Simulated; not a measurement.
# Li_Mg in LiMgVO4 (Cmcm), charge 0, part 2 of 3

Aim: the structure, spin and electronic states of Li_Mg in LiMgVO4 (Cmcm) with charge 0. The model is a cell of 56 host atoms with 1 Mg taken out and 1 Li put in.

Plane-wave PAW DFT, PBEsol and r2SCAN; relaxation and single points of a defect supercell.

So far: Starting point; Relaxation, PBEsol.

## Step 2: Relaxation, PBEsol (continued)

Level of this step: plane-wave PAW DFT, PBEsol; relaxation of all atoms of a defect supercell.

Step by step:

```
step  energy less that of the first step (eV)  largest force component (eV/Å)
   1                                   0.0000                          3.2359
   2                                  -1.0006                          1.6616
   3                                  -1.1798                          0.5257
   4                                  -1.3789                          0.3317
   5                                  -1.4154                          0.0554
   6                                  -1.4167                          0.0457
   7                                  -1.4184                          0.0116
```

The atoms that moved most (Å, from the sites as typed, ahead of the random displacement, the mean shift of all atoms taken out):

```
atom      dx      dy      dz  length
 O30   0.046   0.005   0.066   0.081
 O52  -0.045   0.000   0.067   0.081
 O48   0.045   0.001  -0.067   0.081
 O34  -0.046  -0.005  -0.066   0.080
 O28  -0.039   0.003   0.022   0.045
 O42   0.007  -0.038  -0.021   0.044
 O26  -0.007   0.038   0.021   0.044
 O44   0.037  -0.003  -0.022   0.043
```

The largest force component ends at 0.0116 eV/Å, within the tolerance of 0.02 eV/Å. The energy fell by 1.42 eV, counted from the randomly displaced start.

Neighbours of Li14 at the end:

```
atom  distance (Å)
 O42         2.112
 O26         2.113
 O48         2.199
 O34         2.201
 O30         2.201
 O52         2.202
 Mg9         3.088
Mg12         3.089
```

## Step 3: Levels and charges at this geometry

The relaxed structure is kept and the sampling changed to a 2×2×2 shifted mesh. This run also reports how far each state near the gap is spread, and the spin density at the nuclei.

The sampling is now a 2×2×2 shifted mesh.

q0_M1.point/input.yaml reads:

```yaml
crystal:
  checkpoint: "../q0_M1.relax.run"
  host: checkpoint
basis:
  ecutwfc: 420
  xc_grid: 2
hamiltonian:
  xc: pbesol
kpoints:
  mp_grid: { grid: [2, 2, 2], shift: [0.5, 0.5, 0.5] }
magnetization:
  spin_polarized: true
  initial_magnetization: 1
  spin_locking: { lock_magnetization: hard }
scf:
  occupations: { method: fermi_dirac, width: 0.01 }
  max_iter: 80
output:
  forces: true
  eigenvalues: true
  charged_corrections:
    epsilon: [3.63, 3.69, 3.6]
    static_epsilon: [12.15, 8.58, 7.38]
    defect_position: [0.25, 0.75, 0.75]
  eigenstates: { localisation: true }
  populations: true
  efg: {}
  band_densities: [{ bands: [v1, v1] }, { bands: [c1, c1] }]
  write_density: true
  write_potential: true
  volumetric_format: npy
  elf: true
checkpoint:
  read: "../q0_M1.relax.run"
  write: "../q0_M1.point.run"
  compress: false
  write_wavefunctions: false
  write_every: 100000
```

Started as:

```
$ dft run input.yaml --threads 4 --pin off --max-ram 7536MiB --backend cpu --events-out ev --progress --plain --runs-dir out
```

Numbers of over 12 decimals in the logs are rounded to 6 here.

Log:

```text
[...]
crystal.checkpoint: the structure is that of <dir>, a `relax` run, at its step 7: its result, under pbesol at a charge of 0 e; 56 atoms read, 0 with a starting moment; crystal.structure_sha256 for this input is
[...]
Crystal: 56 atoms, lattice volume = 599.453 Å³
Basis set: ecut = 420 eV, 11639 PW (Γ), exchange–correlation on 144×120×144 points (8 copies of the dense FFT grid, shifted against one another)
Bands: 253, of which v1, the nominal top of the filled ones, is band 197 counted from 1 (196 counted from 0)
Symmetry: 1 space group operations
[...]
k-points: 4 of 8 (time reversal used)
[...]
Stability of the state it starts from, as read at its close in the collinear treatment: not read negative (Ritz values of 1 − χ₀K, real part plus size of imaginary part, from 1.0 to 1.1, by its mixing steps under no symmetry); [...]
Starting moments: Σ|m| = 1 μB on 56 of 56 sites; this step starts from the density that it was given
[...]
iter 1 solved again at ethr=6.24e-6 eV; its pass at ethr=3.10e-3 eV (dr2=2.45e-2 eV) is discarded
SCF iter   1: F=—  HF=-56298.392061 eV  |F-HF|=—  |Δ(HF+E_count)|=         —  Δρ=1.77e-3 (↑1.62e-4 ↓1.77e-3)  dr2=2.39e-2  dr2_m=4.32e-3  M=1.000 μB ∫|m|=1.253 μB  β_m=0.30  ethr=6.24e-6  ⟨swp⟩=5.8  Hψ=11788  notcnv=0
[...]
spin=Collinear: Kerker preconditioning applied to the charge; magnetization (m = ρ↑ − ρ↓) channel mixes plain (no charge-response kernel on spin).
SCF iter   2: F=—  HF=-56298.390821 eV  |F-HF|=—  |Δ(HF+E_count)|=   1.24e-3  Δρ=4.35e-4 (↑3.78e-4 ↓4.35e-4)  dr2=1.71e-3  dr2_m=4.17e-4  M=1.000 μB ∫|m|=1.248 μB  β_m=0.31  ethr=6.08e-6  ⟨swp⟩=2.0  Hψ=2365  notcnv=0
[...]
SCF iter  16: F=-56298.391401 eV  HF=-56298.391401 eV  |F-HF|=1.21e-9  |Δ(HF+E_count)|=  3.35e-10  Δρ=3.75e-7 (↑1.40e-7 ↓3.75e-7)  dr2=1.60e-9  dr2_m=1.99e-10  M=1.000 μB ∫|m|=1.237 μB  ethr=2.07e-12  ⟨swp⟩=5.0  Hψ=7784  notcnv=0
SCF 1 converged in 16 iterations: F = -56298.391401 eV  dr2 = 1.60e-9
[...]
SCF converged after 16 iterations
[...]
Magnetization: 1.0000 μB (197.0000 up, 196.0000 down)
Absolute magnetization: 1.2376 μB (∫|ρ↑−ρ↓|, with the PAW one-centre terms)
[...]
Per-site moments (μB) at R_I (Å): [(-0.000145037, 0.790424), (-0.000232344, 0.794589), (-0.000226725, 0.793778), [... 53 left out ...]
Free energy (F): -56298.391401 eV
[...]
Internal energy: -56298.386580 eV  (E = F + TS)
E sigma→0 (E₀):  -56298.388990 eV
Entropy (-TS):   -0.004821 eV (-0.086 meV/atom)
Fermi energy:    4.960639 (↑ 6.742042, ↓ 4.960446) eV
[...]
--- Forces (eV/Å), atoms counted from 1 ---
  atom   1  Li    -0.00084646    -0.00379821     0.00599105
  atom   2  Li     0.00149693     0.00510766     0.01464259
  [... 5 atoms left out ...]
  atom   8  Li    -0.00569445     0.00181099    -0.00646038
  atom   9  Mg     0.01284917    -0.00854368     0.00103436
  [... 2 atoms left out ...]
  atom  12  Mg    -0.01223203     0.00771469    -0.00474168
  [... 1 atom left out ...]
  atom  14  Li    -0.00075497     0.00247455     0.00054326
  [... 11 atoms left out ...]
  atom  26  O      0.01201955     0.01795566    -0.01342338
  [... 3 atoms left out ...]
  atom  30  O      0.01260293    -0.00167378     0.00450887
  [... 3 atoms left out ...]
  atom  34  O     -0.01810843    -0.00413701    -0.00324304
  [... 7 atoms left out ...]
  atom  42  O     -0.01435137    -0.02232174     0.01985549
  [... 5 atoms left out ...]
  atom  48  O     -0.00027100    -0.01766961    -0.00528358
  [... 3 atoms left out ...]
  atom  52  O      0.00497930     0.01065658     0.00540549
  [... 4 atoms left out ...]
  max |Σ_I F_I| component: 1.59e-6 eV/Å
--- PAW observables at the nuclei: V_zz in 10²¹ V/m², potentials from the cell's mean, atoms counted from 1 ---
  [... 14 lines on atoms farther from the defect left out ...]
  atom   8  Li V_zz =    -0.170551   η = 0.1830   by run symmetry: allowed
            electrostatic potential = -168.918764 V   contact ρ = 93.009856 e/Å³   contact ρ_s (e/Å³): all electrons -0.002110, valence -0.002098
  atom   9  Mg V_zz =    -0.248855   η = 0.2495   by run symmetry: allowed
[...]
atom  12  Mg V_zz =    -0.255916   η = 0.2334   by run symmetry: allowed
[...]
atom  14  Li V_zz =    -0.052606   η = 0.3611   by run symmetry: allowed
[...]
atom  26  O  V_zz =    +2.870312   η = 0.5900   by run symmetry: allowed
[...]
atom  30  O  V_zz =    +1.668159   η = 0.5243   by run symmetry: allowed
[...]
atom  34  O  V_zz =    +1.670447   η = 0.5223   by run symmetry: allowed
[...]
atom  42  O  V_zz =    +2.874922   η = 0.5912   by run symmetry: allowed
[...]
atom  48  O  V_zz =    +1.656165   η = 0.4983   by run symmetry: allowed
[...]
atom  52  O  V_zz =    +1.658130   η = 0.4921   by run symmetry: allowed
[...]
--- Band table (eV; the first three rows and the last of 8) ---
[...]
[... further k-points left out ...]
--- Löwdin populations: 56 sites ---
  site symbol       q [e]    m [muB]
     0     Li      2.2911    -0.0007
     1     Li      2.2855    -0.0009
  [... 5 atoms left out ...]
     7     Li      2.2851    -0.0010
     8     Mg      8.3983    -0.0004
  [... 2 atoms left out ...]
    11     Mg      8.3983    -0.0004
  [... 1 atom left out ...]
    13     Li      2.2831    -0.0012
  [... 11 atoms left out ...]
    25      O      6.6485     0.1197
  [... 3 atoms left out ...]
    29      O      6.8059     0.0270
  [... 3 atoms left out ...]
    33      O      6.8060     0.0270
  [... 7 atoms left out ...]
    41      O      6.6489     0.1199
  [... 5 atoms left out ...]
    47      O      6.8069     0.0268
  [... 3 atoms left out ...]
    51      O      6.8070     0.0268
  [... 4 atoms left out ...]
  spilling = 0.005400 (of n_electrons = 393.000000)
--- Band densities, each state counted as filled ---
  window                                       electrons  max residual (eV)  cut levels
  bands: [v1, v1]                    1.000000 + 1.000000             1.4e-5           0
  bands: [c1, c1]                    1.000000 + 1.000000             4.5e-5           0
```

Wall time 2.7 min (4 threads of Arm Neoverse V1, shared host); peak memory 3.3 GiB.

Under PBEsol at a 2×2×2 shifted mesh the largest force component on this structure is 0.10 eV/Å, so it isn't at rest in these settings.

From eigenstates.tsv, first k-point; energies on the run's zero. The participation number counts the atoms that a state is spread over, of 56; bands count from 0.

```
spin  band  energy (eV)  occupation  participation  largest share on  share
down   190        4.588        1.00           24.7               O39   0.06
down   191        4.598        1.00           25.6               O38   0.07
down   192        4.679        1.00           21.4               O25   0.08
down   193        4.782        1.00           32.7               O31   0.04
down   194        4.819        1.00           23.2               O42   0.09
down   195        4.946        0.81           17.7               O53   0.09
down   196        5.092        0.00           15.5               O28   0.10
down   197        8.567        0.00           12.5               V20   0.17
down   198        8.685        0.00            9.4               V20   0.21
down   199        8.707        0.00            6.6               V20   0.27
down   200        8.742        0.00           12.9               V24   0.13
  up   191        4.527        1.00           21.7               O38   0.08
  up   192        4.557        1.00           26.4               O48   0.06
  up   193        4.672        1.00           22.0               O53   0.08
  up   194        4.743        1.00           27.4               O31   0.05
  up   195        4.869        1.00           18.1               O44   0.10
  up   196        4.915        1.00           16.7               O39   0.09
  up   197        8.569        0.00           12.3               V20   0.17
  up   198        8.678        0.00            9.3               V20   0.21
  up   199        8.706        0.00            6.6               V20   0.27
  up   200        8.743        0.00           13.0               V24   0.13
  up   201        8.759        0.00           11.7               V21   0.15
```

Löwdin populations of the atoms near the centre, and their excess over far atoms of the same element, which can also hold differences between inequivalent host sites (the log counts sites from 0):

```
atom  distance from the centre (Å)  electrons  excess
Li14                          0.01      2.283  -0.008
 O42                          2.11      6.649  -0.198
 O26                          2.11      6.649  -0.198
 O30                          2.20      6.806  -0.041
 O48                          2.20      6.807  -0.040
 O52                          2.20      6.807  -0.040
 O34                          2.21      6.806  -0.041
Mg12                          3.08      8.398  -0.006
```

The largest moments in the atoms' spheres: O42 0.09, O26 0.09, O28 0.09, O44 0.09, O25 0.08, O41 0.08 μB.

Isotropic hyperfine couplings from the contact spin densities (Fermi contact term with core polarisation, no dipolar part), the largest:

```
atom  isotope  distance from the centre (Å)  contact spin density (e/Å³)  A (MHz)
 V23      51V                          3.45                      -0.0227     -4.0
 V19      51V                          3.45                      -0.0227     -4.0
 V22      51V                          3.45                      -0.0214     -3.7
 V18      51V                          3.46                      -0.0213     -3.7
 O28      17O                          3.55                       0.0403     -3.6
 O44      17O                          3.56                       0.0401     -3.6
 O25      17O                          3.56                       0.0384     -3.4
 O41      17O                          3.55                       0.0384     -3.4
 V21      51V                          3.42                      -0.0172     -3.0
 V17      51V                          3.43                      -0.0171     -3.0
```

Spin density in the bc plane at fractional x = 0.250, through the centre, with atoms of Mg and Li and V and O within 0.45 Å of it.

Values in units of 1e-2 e/Å³, 13 rows by 16 columns, each cell a mean:
```
-0.3 -0.2  0.1  0.1  0.0  0.0  0.0  0.0 -0.1  0.1  1.2  0.8  0.1  0.1  0.1 -0.2
-0.3 -0.5 -0.1  0.0  0.0  0.0  0.0  0.0  0.0  0.0  0.0  0.1  0.1  0.0  0.0 -0.1
 2.0  0.7  0.0  0.0  0.0  0.0  0.3  0.4  0.6  0.2  0.0  0.0  0.0  0.1  0.5  2.2
 1.1  0.8  0.1  0.0  0.0  0.0  0.5  2.6  3.0  1.2  0.1  0.0  0.0  0.0  0.2  1.3
 0.0  0.0  0.0  0.0  0.0 -0.1 -0.3 -0.3  0.0  0.1  0.0  0.0  0.0  0.0  0.0  0.0
 0.0  0.0  0.0  0.0  0.0  0.1 -0.2 -0.5 -0.3 -0.1  0.0  0.0  0.5  1.0  0.2 -0.1
-0.1  0.0  0.2  0.1  0.0  0.1  0.1  0.0 -0.1  0.2  1.1  0.5  0.1  0.8  0.6 -0.1
-0.4 -0.4  0.0  0.0  0.0  0.0  0.0  0.0  0.0  0.0  0.4  0.6  0.1  0.0  0.0 -0.2
 0.2 -0.2 -0.1  0.0  0.0  0.0  0.0  0.0  0.1  0.0  0.0  0.0  0.0  0.0  0.1  0.2
 1.4  0.3  0.0  0.0  0.0  0.0  0.1  0.8  1.7  0.5  0.0  0.0  0.0  0.0  0.3  1.6
 0.2  0.0  0.0  0.0  0.0  0.0 -0.1  0.4  0.6  0.2  0.1  0.0  0.0  0.0  0.0  0.2
 0.0  0.0  0.0  0.0  0.0  0.0 -0.3 -0.5 -0.2  0.0  0.0  0.0  0.3  0.2  0.0  0.0
-0.1  0.0  0.1  0.0  0.0  0.2  0.0 -0.2 -0.2  0.2  0.5  0.1  0.4  1.4  0.5 -0.1
```
Columns run along b (8.4 Å), rows up along c (10.2 Å). Atoms in or near the plane, at fractional coordinates: Mg at (0.75, 0.25), Li at (0.75, 0.75), V at (0.45, 0.05), V at (0.45, 0.55), V at (0.05, 0.45), V at (0.05, 0.95), O at (0.99, 0.26), O at (0.00, 0.76), O at (0.51, 0.24), O at (0.50, 0.74).

Valence density in the bc plane at fractional x = 0.250, through the centre, with atoms of Mg and Li and V and O within 0.45 Å of it. It is the smooth field of the valence electrons, not physical close to the nuclei.

Ten steps, logarithmic in the rise over the least value, from '_' (0 e/Å³) to '@' (23 e/Å³), each cell a mean:
```
++++--::::______..........::::::..______..::==
####++--::..______________..::::..________..==
****++--..__________________......________..--
====--..__________......________________..::==
**==::..________..::====::..____----..__..==**
##**--..________..--****++--....++##++....==**
++++--..________..--++##**==..__--**++..__::==
::::..__________..::--++++--..____....______..
______________..::==++==--::..________________
____________....--++##**==..________......____
____________..::--==****==::..______..::::....
..::::....____..::::------::::..____....::::..
++==--::::______..........::::::..______..::==
####++--::..______________..::::::________..==
****++--..__________________......________..--
====--..__________......______......____..--==
**==::____________::--==--..__::****--..::==**
##++--..________..--++****--..--%%@@##--::==**
**++::..__________::++####++::..**%%##--..::==
::::..__________..::--==++==::__..----..____..
______________..::==++==--::..______....______
____________....--++##**==..________..::....__
____________..::--==****==::..______::::::....
::::::....____..::::------::....____..::::::::
```
Columns run along b (8.4 Å), rows up along c (10.2 Å). Atoms in or near the plane, at fractional coordinates: Mg at (0.75, 0.25), Li at (0.75, 0.75), V at (0.45, 0.05), V at (0.45, 0.55), V at (0.05, 0.45), V at (0.05, 0.95), O at (0.99, 0.26), O at (0.00, 0.76), O at (0.51, 0.24), O at (0.50, 0.74).

(Part 2 of 3 ends here.)

[Logs are printed without paths, hosts, clocks, repeated set-up lines and the standing remarks that a program may print on its own settings, such as how far it seeks lower states.]

[Hosts, paths, dates, database ids (printed as entryN), source tags and the programs' standing remarks are cut or masked in the printed files.]

[A defect's name tells the site on which it was built; relaxed atoms can leave that site.]

[For some hosts the program warned that the k-mesh of the response run may be too coarse for force constants and the static dielectric constant; such warnings are not shown here.]
